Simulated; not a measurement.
# CrFeCoNi: which magnetic order is lowest

Does CrFeCoNi prefer parallel or opposed moments?

Method: PBEsol; plane-wave spin-polarised DFT, collinear, default PAW files, self-consistent single point.

Report form: the programs' logs are mostly left out.

### Step 1. Set-up

The structure is monoclinic, space group Pm (No. 6). Conventional cell: a = 4.370 Å, b = 4.013 Å, c = 5.040 Å, α = 90.00°, β = 90.37°, γ = 90.00°. Nearest to Cr lie 4 Fe at 2.47 to 2.56 Å and 4 Co at 2.48 to 2.49 Å and 4 Ni at 2.51 to 2.53 Å. Cr has 4 Ni at 2.48 Å and 4 Fe at 2.48 to 2.58 Å and 4 Co at 2.48 to 2.56 Å nearest. Nearest to Fe lie 4 Cr at 2.47 to 2.58 Å and 2 Ni at 2.49 Å and 2 Fe at 2.50 Å and 4 Co at 2.51 to 2.53 Å. Fe has 2 Co at 2.47 Å and 4 Cr at 2.48 to 2.56 Å and 2 Fe at 2.50 Å and 4 Ni at 2.51 to 2.53 Å nearest. Co has 2 Ni at 2.46 Å and 4 Fe at 2.47 to 2.53 Å and 4 Cr at 2.48 to 2.56 Å and 2 Co at 2.50 to 2.54 Å nearest. Nearest to Co lie 4 Ni at 2.47 Å and 4 Cr at 2.49 to 2.51 Å and 2 Co at 2.50 to 2.54 Å and 2 Fe at 2.51 to 2.53 Å. Farther neighbours are not listed.

### Step 2. Run 1 (ferro ++++++++)

A self-consistent run from these starting moments shows which magnetic state they lead to.

All moments start parallel, the simplest order.

File input.yaml:

```yaml
crystal:
  lattice:
    - [4.37047, 0.0, 0.0]
    - [0.0, 4.012566, 0.0]
    - [-0.032491, 0.0, 5.040126]
  atoms:
    - { symbol: Cr, position: [0.302737, 0.0, 0.373724], spin: 2.5 }
    - { symbol: Cr, position: [0.629626, 0.5, 0.876125], spin: 2.5 }
    - { symbol: Fe, position: [0.136183, 0.5, 0.618006], spin: 2.8 }
    - { symbol: Fe, position: [0.79351, 0.0, 0.623286], spin: 2.8 }
    - { symbol: Co, position: [0.63743, 0.5, 0.369153], spin: 2.0 }
    - { symbol: Co, position: [0.130749, 0.5, 0.120053], spin: 2.0 }
    - { symbol: Ni, position: [0.802215, 0.0, 0.125789], spin: 1.0 }
    - { symbol: Ni, position: [0.296887, 0.0, 0.87595], spin: 1.0 }
magnetization:
  spin_polarized: true
kpoints:
  mp_grid: { grid: [8, 10, 8] }
hamiltonian:
  xc: pbesol
scf:
  occupations: { method: fermi_dirac, width: 0.05 }
checkpoint:
  write: ground.run
  compress: false
  write_wavefunctions: false
  write_every: 100000
```

Command:

```
$ dft run input.yaml --threads 4 --pin off --max-ram 8192MiB --backend cpu --events-out ev --progress --plain --runs-dir out
```

The job ended after 3.9 min (4 threads of Intel Xeon Platinum 8259CL at 2.50GHz (Skylake/Cascade Lake), shared host; peak memory 2.5 GiB; 14 min of CPU time).

Site moment by atom:

| atom | site moment (μB) |
| --- | --- |
| Cr1 | -1.40 |
| Cr2 | -1.44 |
| Fe3 | 1.79 |
| Fe4 | 1.79 |
| Co5 | 0.78 |
| Co6 | 0.93 |
| Ni7 | 0.17 |
| Ni8 | 0.19 |

The run ends ferrimagnetic, with moments up to 1.79 μB; some typed moments turned over.

### Step 3. Start 2: antiferro +−−++−+−

Opposed moments come next; the k mesh has the same density, so that energies compare.

input.yaml, the sections that differ from step 2:

```yaml
crystal:
  lattice:
    - [4.37047, 0.0, 0.0]
    - [0.0, 4.012566, 0.0]
    - [-0.032491, 0.0, 5.040126]
  atoms:
    - { symbol: Cr, position: [0.302737, 0.0, 0.373724], spin: 2.5 }
    - { symbol: Cr, position: [0.629626, 0.5, 0.876125], spin: -2.5 }
    - { symbol: Fe, position: [0.136183, 0.5, 0.618006], spin: -2.8 }
    - { symbol: Fe, position: [0.79351, 0.0, 0.623286], spin: 2.8 }
    - { symbol: Co, position: [0.63743, 0.5, 0.369153], spin: 2.0 }
    - { symbol: Co, position: [0.130749, 0.5, 0.120053], spin: -2.0 }
    - { symbol: Ni, position: [0.802215, 0.0, 0.125789], spin: 1.0 }
    - { symbol: Ni, position: [0.296887, 0.0, 0.87595], spin: -1.0 }
# magnetization, kpoints, hamiltonian, scf, checkpoint: as in step 2
```

Elapsed: 4.6 min, on 4 threads; peak memory 2.6 GiB; 18 min of CPU time.

Site moment by atom:

| atom | site moment (μB) |
| --- | --- |
| Cr1 | 1.40 |
| Cr2 | 1.44 |
| Fe3 | -1.79 |
| Fe4 | -1.79 |
| Co5 | -0.78 |
| Co6 | -0.93 |
| Ni7 | -0.17 |
| Ni8 | -0.19 |

The run ends ferrimagnetic, with moments up to 1.79 μB; some typed moments turned over.

### Step 4. Start 3: antiferro q=(0,1/2,0) +−+−+−+−+−+−+−+−

Wavevectors q are in fractions of the reciprocal vectors of the first cell as typed.

This order needs a doubled cell of 16 atoms.

File input.yaml:

```yaml
crystal:
  lattice:
    - [4.37047, 0.0, 0.0]
    - [0.0, 8.025132, 0.0]
    - [-0.032491, 0.0, 5.040126]
  atoms:
    - { symbol: Cr, position: [0.302737, 0.0, 0.373724], spin: 2.5 }
    - { symbol: Cr, position: [0.302737, 0.5, 0.373724], spin: -2.5 }
    - { symbol: Cr, position: [0.629626, 0.25, 0.876125], spin: 2.5 }
    - { symbol: Cr, position: [0.629626, 0.75, 0.876125], spin: -2.5 }
    - { symbol: Fe, position: [0.136183, 0.25, 0.618006], spin: 2.8 }
    - { symbol: Fe, position: [0.136183, 0.75, 0.618006], spin: -2.8 }
    - { symbol: Fe, position: [0.79351, 0.0, 0.623286], spin: 2.8 }
    - { symbol: Fe, position: [0.79351, 0.5, 0.623286], spin: -2.8 }
    - { symbol: Co, position: [0.63743, 0.25, 0.369153], spin: 2.0 }
    - { symbol: Co, position: [0.63743, 0.75, 0.369153], spin: -2.0 }
    - { symbol: Co, position: [0.130749, 0.25, 0.120053], spin: 2.0 }
    - { symbol: Co, position: [0.130749, 0.75, 0.120053], spin: -2.0 }
    - { symbol: Ni, position: [0.802215, 0.0, 0.125789], spin: 1.0 }
    - { symbol: Ni, position: [0.802215, 0.5, 0.125789], spin: -1.0 }
    - { symbol: Ni, position: [0.296887, 0.0, 0.87595], spin: 1.0 }
    - { symbol: Ni, position: [0.296887, 0.5, 0.87595], spin: -1.0 }
magnetization:
  spin_polarized: true
kpoints:
  mp_grid: { grid: [8, 5, 8] }
hamiltonian:
  xc: pbesol
scf:
  occupations: { method: fermi_dirac, width: 0.05 }
checkpoint:
  write: ground.run
  compress: false
  write_wavefunctions: false
  write_every: 100000
```

Wall time 4.9 min (4 threads); peak memory 5.1 GiB.

Residual by cycle:

cycle, log10 residual and a bar from the least value:
```
        1        1.8 ##############################
        2        1.3 ###########################
        3        0.6 ######################
        4        0.3 ####################
        5       -0.2 #################
        6       -0.5 ###############
        7       -0.7 #############
        8       -1.1 ###########
        9       -2.1 ####
       10       -2.0 ####
       11       -2.7
```

The run was cut off at its time limit.

After 11 cycles the residual stands at 0.0021.

The program's message: “Error: SIGTERM received: cancelled by the caller after 11 completed SCF iterations”

### Step 5. Run 4 (antiferro q=(1/2,0,0) +−−++−−+−++−−+−+)

This order needs a doubled cell of 16 atoms.

File input.yaml:

```yaml
crystal:
  lattice:
    - [8.74094, 0.0, 0.0]
    - [0.0, 4.012566, 0.0]
    - [-0.032491, 0.0, 5.040126]
  atoms:
    - { symbol: Cr, position: [0.1513685, 0.0, 0.373724], spin: 2.5 }
    - { symbol: Cr, position: [0.6513685, 0.0, 0.373724], spin: -2.5 }
    - { symbol: Cr, position: [0.314813, 0.5, 0.876125], spin: -2.5 }
    - { symbol: Cr, position: [0.814813, 0.5, 0.876125], spin: 2.5 }
    - { symbol: Fe, position: [0.0680915, 0.5, 0.618006], spin: 2.8 }
    - { symbol: Fe, position: [0.5680915, 0.5, 0.618006], spin: -2.8 }
    - { symbol: Fe, position: [0.396755, 0.0, 0.623286], spin: -2.8 }
    - { symbol: Fe, position: [0.896755, 0.0, 0.623286], spin: 2.8 }
    - { symbol: Co, position: [0.318715, 0.5, 0.369153], spin: -2.0 }
    - { symbol: Co, position: [0.818715, 0.5, 0.369153], spin: 2.0 }
    - { symbol: Co, position: [0.0653745, 0.5, 0.120053], spin: 2.0 }
    - { symbol: Co, position: [0.5653745, 0.5, 0.120053], spin: -2.0 }
    - { symbol: Ni, position: [0.4011075, 0.0, 0.125789], spin: -1.0 }
    - { symbol: Ni, position: [0.9011075, 0.0, 0.125789], spin: 1.0 }
    - { symbol: Ni, position: [0.1484435, 0.0, 0.87595], spin: -1.0 }
    - { symbol: Ni, position: [0.6484435, 0.0, 0.87595], spin: 1.0 }
magnetization:
  spin_polarized: true
kpoints:
  mp_grid: { grid: [4, 10, 8] }
hamiltonian:
  xc: pbesol
scf:
  occupations: { method: fermi_dirac, width: 0.05 }
checkpoint:
  write: ground.run
  compress: false
  write_wavefunctions: false
  write_every: 100000
```

Wall time 4.8 min (4 threads); peak memory 4.1 GiB.

Residual by cycle:

cycle, log10 residual and a bar from the least value:
```
        1        1.8 ##############################
        2        1.4 ############################
        4        0.3 #######################
        5       -0.1 #####################
        7       -0.7 ##################
        8       -1.1 ################
       10       -1.8 #############
       11       -2.4 ##########
       13       -3.9 ##
       14       -3.5 ####
       16       -3.5 ####
       17       -4.4
```

The run was cut off at its time limit.

After 17 cycles the residual stands at 4.0e-5.

The program's message: “Error: SIGTERM received: cancelled by the caller after 17 completed SCF iterations”

### Step 6. Ranking

Lowest of the starts tried; no proof of the ground state; magnetic atoms are those with over 0.25 μB in the lowest state with moments; «order kept» is no where a typed moment turned over or fell under 0.15 μB. Ranking, by row:

| typed order | final state | order kept | energy over the lowest (meV an atom) | energy (meV a magnetic atom) | largest moment (μB) | net moment (μB a cell) | atoms |
| --- | --- | --- | --- | --- | --- | --- | --- |
| antiferro +--++-+- | ferrimagnetic | no | 0 | 0 | 1.794 | -2.449 | 8 |
| ferro ++++++++ | ferrimagnetic | no | 0 | 0 | 1.794 | 2.449 | 8 |

### Step 7. What came out

| Item | Value |
| --- | --- |
| lowest state found | ferrimagnetic (typed antiferro +−−++−+−) |
| largest site moment in that state | 1.79 μB |
| net moment a cell in that state | -2.45 μB |

**Reading.** Of the runs that finished, the ferrimagnetic state from the start «antiferro +−−++−+−» lies lowest, with moments up to 1.79 μB. Not in the ranking, since the run did not finish: «antiferro q=(0,1/2,0) +−+−+−+−+−+−+−+−» and «antiferro q=(1/2,0,0) +−−++−−+−++−−+−+».

To bear in mind: Only free energies at a smearing of 0.05 eV are compared; with states at the Fermi level the differences shift at zero width. Only 1 distinct end states were reached, which is no proof of the ground state: further patterns and wavevectors are not in the ranking. The cell is a computed entry of a database, at its computed volume; whether it is the phase that this substance takes at low temperature was not checked, so the results belong to this structure alone.

[Logs and program files are shortened in this print: banners, set-up blocks, solver, clock and traceback lines can be left out without a mark of their own.]

[Logs are printed without paths, hosts, clocks, repeated set-up lines and the standing remarks that a program may print on its own settings, such as how far it seeks lower states.]

[Hosts, paths, dates, database ids (printed as entryN), source tags and the programs' standing remarks are cut or masked in the printed files.]

[Where a cell is said to come from a database of computed structures, the database is the Materials Project.]
